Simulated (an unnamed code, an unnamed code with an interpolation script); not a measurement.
**Settings in Wannier-interpolated G0W0: Al2HgS4 (I-4)**

Wanted: errors and cost of interpolated bands of Al2HgS4 (I-4) under coarser or faulty settings.

Program: the unnamed code. Level of theory: maximally localised Wannier functions, LDA, plane waves, PAW; PAW set soft_1. Results are calculated unless marked as measured.

Report form: the programs' logs are mostly left out.

## 1. Starting point

Symmetry: I-4, No. 82, tetragonal system. The conventional cell has a = 5.488 Å, b = 5.488 Å, c = 10.260 Å, α = 90.00°, β = 90.00°, γ = 90.00°. Al has 4 S at 2.27 Å nearest. Nearest to Al lie 4 S at 2.33 Å. Nearest to Hg lie 4 S at 2.52 Å. S has 2 Al at 2.27 to 2.33 Å and 1 Hg at 2.52 Å nearest. Farther neighbours and most contacts between anions are not listed.

The cell and positions come from the Crystallography Open Database and are kept as given unless a step says otherwise. Spin-orbit coupling is left out unless a step names it.

## 2. Wannier model on 8×8×8

Localised functions give a small Hamiltonian that interpolates between mesh points at no cost.

Contents of input.yaml:

```yaml
crystal:
  lattice:
    - [-2.744, 2.744, 5.13]
    - [2.744, -2.744, 5.13]
    - [2.744, 2.744, -5.13]
  atoms:
    - { symbol: Al, position: [0.5, 0.5, 0.0] }
    - { symbol: Al, position: [0.75, 0.25, 0.5] }
    - { symbol: Hg, position: [0.0, 0.0, 0.0] }
    - { symbol: S, position: [0.397, 0.417, 0.54] }
    - { symbol: S, position: [0.583, 0.123, 0.98] }
    - { symbol: S, position: [0.877, 0.857, 0.46] }
    - { symbol: S, position: [0.143, 0.603, 0.02] }
kpoints:
  mp_grid: { grid: [4, 4, 4] }
hamiltonian:
  xc: lda
  pseudopotentials: { kind: paw, paw: { folder: soft_1 }, xc_functional: pbe }
scf:
  occupations: { method: fixed }
  n_extra_bands: 82
output:
  wannier:
    kmesh: [8, 8, 8]
    projections:
      - { species: Al, l: s, shell: 3 }
      - { species: Al, l: p, shell: 3 }
      - { species: Hg, l: s, shell: 6 }
      - { species: Hg, l: d, shell: 5 }
      - { species: S, l: p, shell: 3 }
    minimise: true
    write_hr: true
    seedname: w
    conv_tol: 1.0e-06
    max_iter: 20000
    stability_check: false
    disentanglement:
      window: [-1.42, 15.23]
      frozen_window: [-1.42, 9.98]
      conv_tol: 1.0e-08
```

On the command line:

```console
$ dft run input.yaml --threads 2 --pin off --max-ram 92160MiB --backend cuda --events-out ev --progress --plain --runs-dir out --devices 1 --max-vram 13GiB
```

It took 2.9 min on 1 × NVIDIA H100 80GB HBM3 (shared by 6 runs) with 2 threads of AMD EPYC 7R13 (Zen 3), shared host; peak memory 2 GiB.

This step gave:

| Property | Result |
| --- | --- |
| gauge-invariant spread | 59.45 Å² |
| diagonal spread | 0.08934 Å² |
| off-diagonal spread | 6.143 Å² |
| total spread | 65.69 Å² |
| least projectability | 0.2404 |
| localisation steps | 5760 |
| disentanglement steps | 345 |
| r.m.s. interpolation error | 8.52e-4 eV |
| r.m.s. error near the gap | 0.001222 eV |

Near the gap the model misses directly solved bands by 1.2 meV r.m.s. and by 15 meV at most in the window tested. This tests the starting bands, not the corrections carried with them.

## 3. Wannier model on 4×4×4

input.yaml: that of step 2 with these lines changed.

```diff
@@ -23,3 +23,3 @@
   wannier:
-    kmesh: [8, 8, 8]
+    kmesh: [4, 4, 4]
     projections:
```

Run time: 19 s. Hardware: 1 × NVIDIA H100 80GB HBM3 (shared by 6 runs) with 2 threads; peak memory 1.1 GiB; 22 s of CPU time.

This step gave:

| Quantity | Value |
| --- | --- |
| gauge-invariant spread | 51.99 Å² |
| diagonal spread | 0.06135 Å² |
| off-diagonal spread | 6.280 Å² |
| total spread | 58.33 Å² |
| least projectability | 0.2539 |
| localisation steps | 1500 |
| disentanglement steps | 109 |
| r.m.s. interpolation error | 0.006562 eV |
| r.m.s. error near the gap | 0.009390 eV |

Near the gap the model misses directly solved bands by 9.4 meV r.m.s. and by 102 meV at most in the window tested. This tests the starting bands, not the corrections carried with them.

Frozen up to 5.03 eV; above it the model need not follow the bands. Electronic bands along the path, in eV, zero at the valence-band top; v1 is the highest filled band, c1 the lowest empty one:

| point | v4 | v3 | v2 | v1 | c1 | c2 | c3 | c4 |
| --- | --- | --- | --- | --- | --- | --- | --- | --- |
| Γ | -1.49 | -0.07 | 0.00 | 0.00 | 2.03 | 3.29 | 3.72 | 5.68 |
| halfway | -1.10 | -0.89 | -0.38 | -0.09 | 3.21 | 3.97 | 4.69 | 5.34 |
| X | -0.53 | -0.49 | -0.21 | -0.10 | 2.59 | 3.81 | 4.79 | 5.26 |
| halfway | -0.55 | -0.50 | -0.32 | -0.19 | 2.71 | 3.91 | 4.70 | 5.28 |
| P | -0.58 | -0.51 | -0.43 | -0.27 | 2.83 | 4.03 | 4.61 | 5.30 |
| halfway | -0.94 | -0.72 | -0.41 | -0.26 | 3.35 | 4.27 | 4.64 | 5.32 |
| N | -1.16 | -0.92 | -0.61 | -0.18 | 3.93 | 4.57 | 4.78 | 5.18 |
| halfway | -1.19 | -0.91 | -0.33 | -0.07 | 3.09 | 4.02 | 4.30 | 4.85 |
| Γ | -1.49 | -0.07 | 0.00 | 0.00 | 2.03 | 3.29 | 3.72 | 5.68 |
| halfway | -1.23 | -0.68 | -0.34 | -0.34 | 2.71 | 3.66 | 4.00 | 4.33 |
| M | -1.06 | -0.95 | -0.60 | -0.60 | 2.85 | 3.41 | 3.41 | 4.11 |
| halfway | -1.19 | -0.84 | -0.64 | -0.34 | 3.14 | 3.53 | 3.68 | 4.44 |
| S | -1.29 | -1.10 | -0.38 | -0.12 | 3.69 | 3.96 | 4.33 | 5.12 |
| jump to S0 | -1.29 | -1.10 | -0.38 | -0.12 | 3.69 | 3.96 | 4.33 | 5.12 |
| halfway | -1.25 | -0.81 | -0.47 | -0.16 | 3.39 | 4.32 | 4.57 | 5.31 |
| Γ | -1.49 | -0.07 | 0.00 | 0.00 | 2.03 | 3.29 | 3.72 | 5.68 |
| jump to X | -0.53 | -0.49 | -0.21 | -0.10 | 2.59 | 3.81 | 4.79 | 5.26 |
| halfway | -0.56 | -0.50 | -0.32 | -0.09 | 2.69 | 3.87 | 4.87 | 5.27 |
| R | -0.64 | -0.52 | -0.48 | -0.15 | 2.92 | 4.01 | 4.89 | 5.17 |
| jump to G | -0.64 | -0.52 | -0.48 | -0.15 | 2.92 | 4.01 | 4.89 | 5.17 |
| halfway | -0.91 | -0.74 | -0.61 | -0.40 | 3.18 | 3.82 | 3.95 | 4.38 |
| M | -1.06 | -0.95 | -0.60 | -0.60 | 2.85 | 3.41 | 3.41 | 4.11 |

The same for Kohn-Sham, solved directly:

| point | v4 | v3 | v2 | v1 | c1 | c2 | c3 | c4 |
| --- | --- | --- | --- | --- | --- | --- | --- | --- |
| Γ | -1.49 | -0.07 | 0.00 | 0.00 | 2.03 | 3.29 | 3.72 | 5.64 |
| X | -0.53 | -0.49 | -0.21 | -0.10 | 2.59 | 3.81 | 4.79 | 5.13 |
| P | -0.58 | -0.51 | -0.43 | -0.27 | 2.83 | 4.03 | 4.61 | 5.16 |
| N | -1.16 | -0.92 | -0.61 | -0.18 | 3.93 | 4.57 | 4.78 | 5.10 |
| Γ | -1.49 | -0.07 | 0.00 | 0.00 | 2.03 | 3.29 | 3.72 | 5.64 |
| M | -1.06 | -0.95 | -0.60 | -0.60 | 2.85 | 3.41 | 3.41 | 4.11 |
| S | -1.29 | -1.10 | -0.37 | -0.12 | 3.68 | 3.97 | 4.31 | 5.02 |
| S0 | -1.29 | -1.10 | -0.37 | -0.12 | 3.68 | 3.97 | 4.31 | 5.02 |
| Γ | -1.49 | -0.07 | 0.00 | 0.00 | 2.03 | 3.29 | 3.72 | 5.64 |
| X | -0.53 | -0.49 | -0.21 | -0.10 | 2.59 | 3.81 | 4.79 | 5.13 |
| R | -0.63 | -0.52 | -0.48 | -0.15 | 2.93 | 4.02 | 4.91 | 5.17 |
| G | -0.63 | -0.52 | -0.48 | -0.15 | 2.93 | 4.02 | 4.91 | 5.17 |
| M | -1.06 | -0.95 | -0.60 | -0.60 | 2.85 | 3.41 | 3.41 | 4.11 |

## 4. A faulty Wannier input

input.yaml: that of step 3 with these lines changed.

```diff
@@ -24,8 +24,3 @@
     kmesh: [4, 4, 4]
-    projections:
-      - { species: Al, l: s, shell: 3 }
-      - { species: Al, l: p, shell: 3 }
-      - { species: Hg, l: s, shell: 6 }
-      - { species: Hg, l: d, shell: 5 }
-      - { species: S, l: p, shell: 3 }
+    projections: [{ species: S, l: p, shell: 3 }]
     minimise: true
```

Wall time 9.1 s (1 × NVIDIA H100 80GB HBM3 (shared by 6 runs) with 2 threads); peak memory 1 GiB.

The run ended with an error after its SCF cycle had converged; no result of it is taken.

The fault put into this input: trial orbitals that do not span the target bands.

## 5. G0W0: 4×4×4 mesh, 644 empty bands, screening to 150 eV, PAW set soft_1 files

Now the one-shot GW correction: screening in the RPA, then the self-energy of the levels asked for.

This step: G0W0 on LDA, plane waves, PAW; PAW set soft_1.

input.yaml, the sections that differ from step 4:

```yaml
scf:
  occupations: { method: fixed }
gw:
  n_empty_bands: 644
  ecut_chi: 150.0
  qp_bands: [v17, c6]
  screening: { model: contour_deformation }
# crystal, kpoints, hamiltonian: as in step 4
# output: removed
```

Run time: 1.7 min. Hardware: 1 × NVIDIA H100 80GB HBM3 (shared by 6 runs) with 2 threads; peak memory 2.2 GiB; 2.7 min of CPU time.

The G0W0 gap on the mesh is 3.274 eV.

## 6. G0W0: 2×2×2 mesh, 644 empty bands, screening to 150 eV, PAW set soft_1 files

input.yaml: that of step 5 with these lines changed.

```diff
@@ -14,3 +14,3 @@
 kpoints:
-  mp_grid: { grid: [4, 4, 4] }
+  mp_grid: { grid: [2, 2, 2] }
 hamiltonian:
```

Wall time 19 s (1 × NVIDIA H100 80GB HBM3 (shared by 6 runs) with 2 threads); peak memory 1.4 GiB.

The G0W0 gap on the mesh is 3.160 eV.

## 7. G0W0: 4×4×4 mesh, 299 empty bands, screening to 90 eV, PAW set soft_1 files

input.yaml: that of step 6 with these lines changed.

```diff
@@ -14,3 +14,3 @@
 kpoints:
-  mp_grid: { grid: [2, 2, 2] }
+  mp_grid: { grid: [4, 4, 4] }
 hamiltonian:
@@ -21,4 +21,4 @@
 gw:
-  n_empty_bands: 644
-  ecut_chi: 150.0
+  n_empty_bands: 299
+  ecut_chi: 90
   qp_bands: [v17, c6]
```

Wall time 97 s (1 × NVIDIA H100 80GB HBM3 (shared by 6 runs) with 2 threads); peak memory 1.5 GiB.

The G0W0 gap on the mesh is 3.233 eV.

## 8. G0W0: 4×4×4 mesh, 644 empty bands, screening to 150 eV, plasmon pole, PAW set soft_1 files

input.yaml: that of step 7 with these lines changed.

```diff
@@ -21,5 +21,5 @@
 gw:
-  n_empty_bands: 299
-  ecut_chi: 90
+  n_empty_bands: 644
+  ecut_chi: 150.0
   qp_bands: [v17, c6]
-  screening: { model: contour_deformation }
+  screening: { model: godby_needs }
```

It took 7.2 min on 1 × NVIDIA H100 80GB HBM3 (shared by 6 runs) with 2 threads; peak memory 5.8 GiB; 13 min of CPU time.

The G0W0 gap on the mesh is 3.297 eV.

## 9. Interpolated results

Times are wall times on 1 × NVIDIA H100 80GB HBM3 (shared by 6 runs) with 2 threads of AMD EPYC 7R13 (Zen 3), shared host, good to a factor of about two.

| GW mesh | empty bands | cutoff (eV) | frequency | gap on mesh (eV) | gap over zone (eV) | direct gap (eV) | valence width (eV) | GW time |
| --- | --- | --- | --- | --- | --- | --- | --- | --- |
| 4×4×4 | 644 | 150 | contour deformation | 3.274 | 3.274 | 3.274 | 6.444 | 1.7 min |
| 2×2×2 | 644 | 150 | contour deformation | 3.160 | 3.144 | 3.170 | 6.462 | 19 s |
| 4×4×4 | 299 | 90 | contour deformation | 3.233 | 3.233 | 3.233 | 6.545 | 97 s |
| 4×4×4 | 644 | 150 | plasmon pole | 3.297 | 3.297 | 3.297 | 6.527 | 7.2 min |

## 10. Results

```
4×4×4 mesh, 644 empty bands, screening to 150 eV, PAW set soft_1 files               : 3.27 eV
2×2×2 mesh, 644 empty bands, screening to 150 eV, PAW set soft_1 files               : 3.14 eV
4×4×4 mesh, 299 empty bands, screening to 90 eV, PAW set soft_1 files                : 3.23 eV
4×4×4 mesh, 644 empty bands, screening to 150 eV, plasmon pole, PAW set soft_1 files : 3.30 eV
```

The largest change, −0.13 eV in the gap over the zone, comes with 2×2×2 mesh, 644 empty bands, screening to 150 eV, PAW set soft_1 files. The first run is a reference, not a converged one, and where a row moves several settings no single cause can be named. Rows on another GW mesh add that mesh's corrections to the bands of the one model. Coarser Wannier mesh (4×4×4): the miss near the gap goes from 1 (the model on 8×8×8) to 9 meV and the total spread from 65.7 to 58.3 Å². With 2×2×2 mesh, 644 empty bands, screening to 150 eV, PAW set soft_1 files the gap over the zone moves by −0.13 eV and that on the mesh by −0.11 eV. With 4×4×4 mesh, 299 empty bands, screening to 90 eV, PAW set soft_1 files the gap over the zone moves by −0.04 eV and that on the mesh by −0.04 eV. With 4×4×4 mesh, 644 empty bands, screening to 150 eV, plasmon pole, PAW set soft_1 files the gap over the zone moves by +0.02 eV and that on the mesh by +0.02 eV. Gaps over the zone and on the mesh differ where an edge lies off the mesh, or where a GW run starts from another density: the starting gap over the zone is 2.027 eV, on the GW meshes it is 2.027 eV and 2.016 eV. The many-body steps are scalar-relativistic: spin-orbit coupling is not in them.

[Paths, hosts, dates, memory and timing lines, banners, echoed tables and standing remarks are left out of the program output.]

[Logs are printed without paths, hosts, clocks, repeated set-up lines and the standing remarks that a program may print on its own settings, such as how far it seeks lower states.]

[Runs of the session that timed out or met a known fault of the program may be left out.]

[Hosts, paths, dates, database ids (printed as entryN), source tags and the programs' standing remarks are cut or masked in the printed files.]
